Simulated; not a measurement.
**The self-interstitial F_i (6-fold void) in LiTaF6 (R-3) at charge 0**

Wanted: the geometry of F_i (6-fold void) at charge 0 in LiTaF6 (R-3), and the states that it brings. We take a cell of 64 host atoms with 1 F put in.

Program: an electronic-structure code. Level of theory: plane-wave PAW DFT, LDA; relaxation and single points of a defect supercell. Results are calculated unless marked as measured.

This is a report of a sequence of runs, with most program output left out.

### Step 1. Set-up

The cell holds 65 atoms: 8 Li, 8 Ta and 49 F. Its edges and angles: a = 10.633 Å, b = 10.633 Å, c = 10.633 Å, α = 56.4°, β = 56.4°, γ = 56.4°. It derives from LiTaF6 (space group R-3). Nearest the centre at fractional (0.403, 0.403, 0.403): F65 at 0.00 Å, F14 at 2.08 Å, F40 at 2.08 Å, F23 at 2.08 Å, F36 at 2.15 Å, F13 at 2.15 Å, F19 at 2.15 Å, Ta58 at 2.59 Å.

Coordinates:

```xyz
65
Lattice="5.0267 2.9022 8.9092 -5.0267 2.9022 8.9092 0.0000 -5.8043 8.9092" Properties=species:S:1:pos:R:3 pbc="T T T"
Li    0.0000    0.0000    6.6819
Ta    0.0000    0.0000    0.0000
F     0.9809   -1.2412    7.8146
F    -1.5653   -0.2289    7.8146
F     0.5844    1.4701    7.8146
F    -0.9809    1.2412    5.5492
F     1.5653    0.2289    5.5492
F    -0.5844   -1.4701    5.5492
Li    0.0000   -2.9022   11.1365
Ta    0.0000   -2.9022    4.4546
F     0.9809   -4.1433   12.2692
F    -1.5653   -3.1311   12.2692
F     0.5844   -1.4321   12.2692
F    -0.9809   -1.6610   10.0038
F     1.5653   -2.6733   10.0038
F    -0.5844   -4.3722   10.0038
Li   -2.5134    1.4511   11.1365
Ta   -2.5134    1.4511    4.4546
F    -1.5325    0.2099   12.2692
F    -4.0787    1.2222   12.2692
F    -1.9289    2.9211   12.2692
F    -3.4942    2.6923   10.0038
F    -0.9480    1.6800   10.0038
F    -3.0978   -0.0190   10.0038
Li   -2.5134   -1.4511   15.5911
Ta   -2.5134   -1.4511    8.9092
F    -1.5325   -2.6923   16.7239
F    -4.0787   -1.6800   16.7239
F    -1.9289    0.0190   16.7239
F    -3.4942   -0.2099   14.4584
F    -0.9480   -1.2222   14.4584
F    -3.0978   -2.9211   14.4584
Li    2.5134    1.4511   11.1365
Ta    2.5134    1.4511    4.4546
F     3.4942    0.2099   12.2692
F     0.9480    1.2222   12.2692
F     3.0978    2.9211   12.2692
F     1.5325    2.6923   10.0038
F     4.0787    1.6800   10.0038
F     1.9289   -0.0190   10.0038
Li    2.5134   -1.4511   15.5911
Ta    2.5134   -1.4511    8.9092
F     3.4942   -2.6923   16.7239
F     0.9480   -1.6800   16.7239
F     3.0978    0.0190   16.7239
F     1.5325   -0.2099   14.4584
F     4.0787   -1.2222   14.4584
F     1.9289   -2.9211   14.4584
Li    0.0000    2.9022   15.5911
Ta    0.0000    2.9022    8.9092
F     0.9809    1.6610   16.7239
F    -1.5653    2.6733   16.7239
F     0.5844    4.3722   16.7239
F    -0.9809    4.1433   14.4584
F     1.5653    3.1311   14.4584
F    -0.5844    1.4321   14.4584
Li    0.0000    0.0000   20.0457
Ta    0.0000    0.0000   13.3638
F     0.9809   -1.2412   21.1785
F    -1.5653   -0.2289   21.1785
F     0.5844    1.4701   21.1785
F    -0.9809    1.2412   18.9130
F     1.5653    0.2289   18.9130
F    -0.5844   -1.4701   18.9130
F     0.0000    0.0000   10.7715
```

Known beforehand: the electronic dielectric constant, 2.33, and the static one, (6.24, 6.24, 6.42), computed on the host (DFPT, LDA).

The cell's shortest repeat is 10.1 Å.

The run is spin-polarised, with the moment locked to 1 μB.

### Step 2. Relaxing the atoms, LDA

Random displacements of about 0.05 Å break the site symmetry at the start, so that the relaxation can reach a distorted minimum if there is one. Forces are taken at one point at (¼, ¼, ¼). The electron count is odd, so at least one spin is unpaired; this run locks the moment at 1 μB.

The input, q0_M1.relax/input.yaml:

```yaml
crystal:
  lattice:
    - [2.5133515, 1.45108418, 4.45460925]
    - [-2.5133515, 1.45108418, 4.45460925]
    - [0.0, -2.90216831, 4.45460926]
  atoms:
    - { symbol: Li, position: [0.5, 0.5, 0.5] }
    - { symbol: Ta, position: [0.0, 0.0, 0.0] }
    - { symbol: F, position: [0.63733918, 0.24706807, 0.86987392] }
    - { symbol: F, position: [0.24706807, 0.86987392, 0.63733918] }
    - { symbol: F, position: [0.86987392, 0.63733918, 0.24706807] }
    - { symbol: F, position: [0.36266082, 0.75293193, 0.13012608] }
    - { symbol: F, position: [0.75293193, 0.13012608, 0.36266082] }
    - { symbol: F, position: [0.13012608, 0.36266082, 0.75293193] }
  supercell: [2, 2, 2]
  defects:
    - { interstitial: { symbol: F, position: [0.403011, 0.403011, 0.403011] } }
basis:
  ecutwfc: 420
  xc_grid: 2
hamiltonian:
  xc: lda
kpoints:
  mp_grid: { grid: [1, 1, 1], shift: [0.25, 0.25, 0.25] }
magnetization:
  spin_polarized: true
  initial_magnetization: 1
  spin_locking: { lock_magnetization: hard }
scf:
  occupations: { method: fixed }
  max_iter: 60
output:
  forces: true
  charged_corrections: { epsilon: 2.33, static_epsilon: [6.24, 6.24, 6.42] }
relax:
  f_tol: 0.02
  max_steps: 80
  random_displacement: { amplitude: 0.05, seed: 3724 }
checkpoint:
  write: "../q0_M1.relax.run"
  compress: false
  write_wavefunctions: true
  write_every: 100000
```

The run is started by

```
dft run input.yaml --threads 4 --pin off --max-ram 6594MiB --backend cpu --events-out ev --progress --plain --runs-dir out
```

Run time: 13 min. Hardware: 4 threads of Arm Neoverse V2, shared host; peak memory 2.6 GiB.

Relaxation path (22 of 38):

```tsv
step	energy less that of the first step (eV)	largest force component (eV/Å)
1	0.0000	3.0930
3	-2.2100	0.6978
5	-2.3601	0.2955
6	-2.4101	0.2546
8	-2.5291	0.4728
10	-2.7976	0.4018
12	-2.8483	0.4386
13	-2.8740	0.3114
15	-2.8915	0.1122
17	-2.8961	0.1396
19	-2.9113	0.0914
20	-2.9138	0.5151
22	-2.9469	0.2562
24	-2.9530	0.1532
26	-2.9566	0.0291
27	-2.9573	0.0200
29	-2.9585	0.0123
31	-2.9615	0.1470
33	-2.9423	0.6792
34	-2.9864	0.0656
36	-2.9942	0.0271
38	-2.9951	0.0079
```

Relaxation steps 11, 23, 28, 33 were tried and not accepted.

The atoms that moved most (Å, from the sites as typed, ahead of the random displacement, the mean shift of all atoms taken out):

```tsv
atom	dx	dy	dz	length
F65	-0.584	1.583	-0.410	1.737
F23	-0.872	0.412	-1.400	1.700
F27	0.498	0.282	-0.458	0.733
F44	0.182	-0.092	0.210	0.292
F22	-0.081	-0.014	0.225	0.240
F28	0.161	-0.111	0.113	0.226
F46	-0.049	-0.086	0.104	0.144
F31	-0.081	0.018	-0.115	0.142
```

The largest force component ends at 0.0079 eV/Å, within the tolerance of 0.02 eV/Å. The energy fell by 3.00 eV, counted from the randomly displaced start.

Neighbours of F65 at the end:

```tsv
atom	distance (Å)
Ta50	1.941
Li17	2.058
F23	2.208
F38	2.439
F19	2.527
F36	2.596
F64	2.690
F21	2.713
```

### Step 3. Single point

The relaxed structure is kept and the sampling changed to a 2×2×2 shifted mesh. This run also reports how far each state near the gap is spread, and the spin density at the nuclei.

The sampling is now a 2×2×2 shifted mesh.

The input, q0_M1.point/input.yaml:

```yaml
crystal:
  checkpoint: "../q0_M1.relax.run"
  host: checkpoint
basis:
  ecutwfc: 420
  xc_grid: 2
hamiltonian:
  xc: lda
kpoints:
  mp_grid: { grid: [2, 2, 2], shift: [0.5, 0.5, 0.5] }
magnetization:
  spin_polarized: true
  initial_magnetization: 1
  spin_locking: { lock_magnetization: hard }
scf:
  occupations: { method: fermi_dirac, width: 0.01 }
  max_iter: 60
output:
  forces: true
  eigenvalues: true
  charged_corrections:
    epsilon: 2.33
    static_epsilon: [6.24, 6.24, 6.42]
    defect_position: [0.403011, 0.403011, 0.403011]
  eigenstates: { localisation: true }
  populations: true
  efg: {}
checkpoint:
  write: "../q0_M1.point.run"
  compress: false
  write_wavefunctions: false
  write_every: 100000
```

The job ended after 4.1 min (4 threads; peak memory 4.5 GiB; 15 min of CPU time).

Under LDA at a 2×2×2 shifted mesh the largest force component on this structure is 0.01 eV/Å.

States next to the filling edge at the first k-point, on the run's own zero (eigenstates.tsv). The participation number counts the atoms that a state is spread over, of 65; bands count from 0.

```tsv
spin	band	energy (eV)	occupation	participation	largest share on	share
down	229	0.726	1.00	37.2	F29	0.05
down	230	0.741	1.00	33.8	F4	0.06
down	231	0.772	1.00	19.9	F44	0.13
down	232	0.867	1.00	10.3	F23	0.21
down	233	0.933	1.00	7.2	F44	0.32
down	234	1.036	1.00	5.7	F65	0.35
down	235	2.087	0.00	3.4	F23	0.40
down	236	7.307	0.00	8.7	Ta50	0.30
down	237	7.338	0.00	16.0	Ta18	0.14
down	238	7.345	0.00	14.9	Ta34	0.17
down	239	7.360	0.00	12.9	Ta58	0.15
up	230	0.726	1.00	36.9	F44	0.08
up	231	0.737	1.00	33.5	F3	0.06
up	232	0.765	1.00	22.7	F4	0.11
up	233	0.790	1.00	24.2	F65	0.11
up	234	0.819	1.00	13.4	F44	0.14
up	235	1.208	1.00	6.2	F65	0.21
up	236	7.301	0.00	6.7	Ta50	0.36
up	237	7.337	0.00	16.2	Ta18	0.14
up	238	7.344	0.00	15.1	Ta34	0.17
up	239	7.357	0.00	13.0	Ta58	0.15
up	240	7.384	0.00	16.1	Ta26	0.13
```

Under LDA at the first k-point of a 2×2×2 shifted mesh, the highest filled state is spin up, spread over 6 of 65 atoms, and the lowest empty one, 0.88 eV above it, is spin down, spread over 3 of 65 atoms.

Löwdin populations of the atoms near the centre, and their excess over far atoms of the same element, which can also hold differences between inequivalent host sites (the log counts sites from 0):

```tsv
atom	distance from the centre (Å)	electrons	excess
F65	1.73	7.390	-0.027
F40	2.07	7.420	0.004
F14	2.08	7.424	0.008
F19	2.13	7.421	0.005
F13	2.16	7.422	0.005
F36	2.27	7.412	-0.004
Ta58	2.60	10.964	0.002
Li17	2.87	2.277	0.004
```

The largest moments in the atoms' spheres: F23 0.40, F27 0.35, F65 0.11, F44 0.04, F31 0.03, F38 0.02 μB.

Contact couplings A = (2/3) μ0 ge μB gN μN ρs / (2S h), for each element's most abundant magnetic isotope:

```tsv
atom	isotope	distance from the centre (Å)	contact spin density (e/Å³)	A (MHz)
F27	19F	4.92	0.103	64.5
Ta50	181Ta	3.32	-0.758	-60.9
F23	19F	3.52	0.0916	57.1
F31	19F	3.91	0.0772	48.1
F65	19F	1.73	0.0204	12.7
F44	19F	5.01	0.0144	9.0
F38	19F	3.19	-0.00836	-5.2
F5	19F	3.27	-0.00403	-2.5
F64	19F	4.37	-0.00395	-2.5
F4	19F	3.37	-0.00351	-2.2
```

### Step 4. A variation

The first relaxation is repeated from another random start, with a change in its input.

The input, q0_M1.try0/input.yaml:

```yaml
crystal:
  lattice:
    - [2.5133515, 1.45108418, 4.45460925]
    - [-2.5133515, 1.45108418, 4.45460925]
    - [0.0, -2.90216831, 4.45460926]
  atoms:
    - { symbol: Li, position: [0.5, 0.5, 0.5] }
    - { symbol: Ta, position: [0.0, 0.0, 0.0] }
    - { symbol: F, position: [0.63733918, 0.24706807, 0.86987392] }
    - { symbol: F, position: [0.24706807, 0.86987392, 0.63733918] }
    - { symbol: F, position: [0.86987392, 0.63733918, 0.24706807] }
    - { symbol: F, position: [0.36266082, 0.75293193, 0.13012608] }
    - { symbol: F, position: [0.75293193, 0.13012608, 0.36266082] }
    - { symbol: F, position: [0.13012608, 0.36266082, 0.75293193] }
  supercell: [2, 2, 2]
  defects:
    - { interstitial: { symbol: F, position: [0.403011, 0.403011, 0.403011] } }
basis:
  ecutwfc: 420
  xc_grid: 2
hamiltonian:
  xc: lda
kpoints:
  mp_grid: { grid: [1, 1, 1], shift: [0.25, 0.25, 0.25] }
magnetization:
  spin_polarized: true
  initial_magnetization: 1
scf:
  occupations: { method: fermi_dirac, width: 0.01 }
  max_iter: 60
output:
  forces: true
  charged_corrections:
    epsilon: 2.33
    static_epsilon: [6.24, 6.24, 6.42]
    defect_position: [0.403011, 0.403011, 0.403011]
relax:
  f_tol: 0.02
  max_steps: 40
  random_displacement: { amplitude: 0.05, seed: 3823 }
```

Elapsed: 17 min, on 4 threads; peak memory 2.5 GiB.

The change under test: free moment. Keys that steer the run, such as step limits, occupations and the start, can differ too, as the input shows.

Step by step (22 of 39):

```tsv
step	energy less that of the first step (eV)	largest force component (eV/Å)
1	0.0000	2.9215
3	-2.0175	0.6196
5	-2.1631	0.2450
6	-2.2110	0.3330
8	-2.3942	0.5380
10	-2.4735	1.9904
12	-2.6289	0.3278
14	-2.6507	0.0724
15	-2.6546	0.1367
17	-2.6637	0.0720
19	-2.6728	0.4459
21	-2.6985	0.2423
23	-2.6938	0.1716
25	-2.7125	0.0771
26	-2.7139	0.0342
28	-2.7153	0.0350
30	-2.7117	0.4436
32	-2.7334	0.2092
34	-2.7470	0.1628
35	-2.7485	0.0686
37	-2.7513	0.0324
39	-2.7516	0.0057
```

Relaxation steps 10, 23, 30 were tried and not accepted.

The atoms that moved most (Å, from the sites as typed, ahead of the random displacement, the mean shift of all atoms taken out):

```tsv
atom	dx	dy	dz	length
F65	-1.078	-1.300	-0.412	1.738
F14	0.076	-0.965	-1.403	1.704
F45	-0.495	0.293	-0.461	0.737
F51	-0.013	0.204	0.211	0.293
F16	0.053	-0.063	0.226	0.241
F43	0.016	0.196	0.113	0.227
F46	0.024	-0.083	-0.116	0.145
F56	0.100	0.001	0.103	0.144
```

With the change (free moment) the relaxation ends 0.000 eV below the first, level with it.

From the caveats of place-levels on the LDA run of this state at a 2×2×2 shifted mesh, each cut to its opening words:

- charge 0 (1 μB): its alignment at atomic sites does not stand: no potential alignment: what the cell's atoms and the host's sites leave over but for strayed atoms and the sites [...]
- charge 0 (1 μB): its displacements don't fall off away from the defect: farther atoms stand 0.07 Å off the host's places
- charge 0 (1 μB): it set out from the moments of a save, which an earlier run chose

The relaxation ends 42 meV an atom lower than the displaced start, with a largest force component of 0.0057 eV/Å.

### Step 5. Results

```
charge                                                                 : 0
total moment                                                           : 1.00 μB, locked in the input
energy gained in the first finished relaxation of this state as set up : 3.00 eV, from the start as set up
largest displacement from the places given at the start                : 1.74 Å
neighbours of F65                                                      : Ta 1.94, Li 2.06, F 2.21, F 2.44, F 2.53, F 2.60 Å
highest filled state at the first k-point                              : spin up, spread over 6 of 65 atoms
lowest empty state at the first k-point                                : 0.88 eV above it, spin down, spread over 3 of 65 atoms
largest moment in an atom's sphere                                     : 0.40 μB on F23
largest contact hyperfine coupling                                     : 65 MHz (19F, F27)
```

At charge 0 the cell relaxes by 3.00 eV from its start (a figure that depends in part on that start) in its first finished relaxation; after the last one (LDA) atoms stand up to 1.74 Å from the places given at the start; at the first k-point the highest filled state is spread over 6 of 65 atoms and the lowest empty one lies 0.88 eV above it. place-levels (LDA) holds charge 0 at 1 μB, and puts (+1/0) at 0.63 eV and (0/−1) at 1.83 eV above the valence top, with a gap of 6.56 eV. The energy fell by 2.995 eV from the randomly displaced start; against the sites as typed, F65 ends farthest off, by 1.74 Å, once the mean shift is taken out. F65 ends 1.73 Å from where it was put, so the defect's name tells the start alone. With the change (free moment) the relaxation ends 0.000 eV below the first, level with it. Limits: LDA makes the gap too small and tends to spread out bound carriers; spin–orbit coupling, which can matter with heavy atoms, is left out.

[Logs are printed without paths, hosts, clocks, repeated set-up lines and the standing remarks that a program may print on its own settings, such as how far it seeks lower states.]

[Hosts, paths, dates, database ids (printed as entryN), source tags and the programs' standing remarks are cut or masked in the printed files.]

[A defect's name tells the site on which it was built; relaxed atoms can leave that site.]

[For some hosts the program warned that the k-mesh of the response run may be too coarse for force constants and the static dielectric constant; such warnings are not shown here.]
